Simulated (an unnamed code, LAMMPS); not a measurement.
**What do other settings change for Zn2+ BF4- in dimethoxyethane and tetrahydrofuran at 480 K (85 atoms)?**

Density of this cell: 1.08 g/cm³. The cell holds 85 atoms: 20 C, 8 O, 46 H, 2 B, 8 F and 1 Zn. Its edges and angles: a = 10.026 Å, b = 10.026 Å, c = 10.026 Å, α = 90.0°, β = 90.0°, γ = 90.0°. 3 dimethoxyethane, 2 tetrahydrofuran, 1 Zn2+, 2 BF4- placed at random, at 1.08 g/cm³; overlaps pushed apart, then 10 ps at 550 K with stiff harmonic cages for PF6 and BF4 with UFF radii; divalent ions of Li, Roberts, Chakravorty and Merz (J. Chem. Theory Comput. 9, 2733 (2013)); MMFF94 bonds, angles, torsions, charges and radii (Halgren, J. Comput. Chem. 17, 490 (1996)) in harmonic and 12-6 forms; charges of ions scaled by 0.8. Snapshot after 30 ps at 480 K and fixed volume.

Geometry: as built.

Reference run: Kohn-Sham DFT, PBE+D4, PAW (set soft_2), plane waves (unnamed code), cutoff 420 eV, Γ point, fermi-dirac smearing of 0.025 eV.

- r.m.s. force component: 1.277 eV/Å
- pressure: 2.689 GPa
- gap (highest filled to lowest empty level): 3.791 eV
- SCF cycles: 10
- time: 11 s on 4 threads of Arm Neoverse V1, shared host

Variants, in no order:
A. hamiltonian.pseudopotentials.accuracy = "standard" and hamiltonian.pseudopotentials.kind = "nc"
B. cutoff 200 eV
C. own harder PAW set (1050 eV)
D. functional PBE0+D4
E. k-mesh 2×2×2

**Question.** Rank the variants by how far their forces lie from the reference's, least first.

E, C, A, D, B.

```tsv
variant	Δ force, r.m.s. (meV/Å)	share of r.m.s. force (%)
E. k-mesh 2×2×2	2.61	0.204
C. own harder PAW set (1050 eV)	8.52	0.667
A. hamiltonian.pseudopotentials.accuracy = "standard" and hamiltonian.pseudopotentials.kind = "nc"	25.8	2.02
D. functional PBE0+D4	224	17.5
B. cutoff 200 eV	737	57.7
```

[Logs are printed without paths, hosts, clocks, repeated set-up lines and the standing remarks that a program may print on its own settings, such as how far it seeks lower states.]

[Hosts, paths, dates, database ids (printed as entryN), source tags and the programs' standing remarks are cut or masked in the printed files.]

[The MMFF94 radii named for the starting cell were scaled by 0.96; in molecules described by MMFF94, hydrogen bound to N, O or S took a small fixed 12-6 site in their place.]
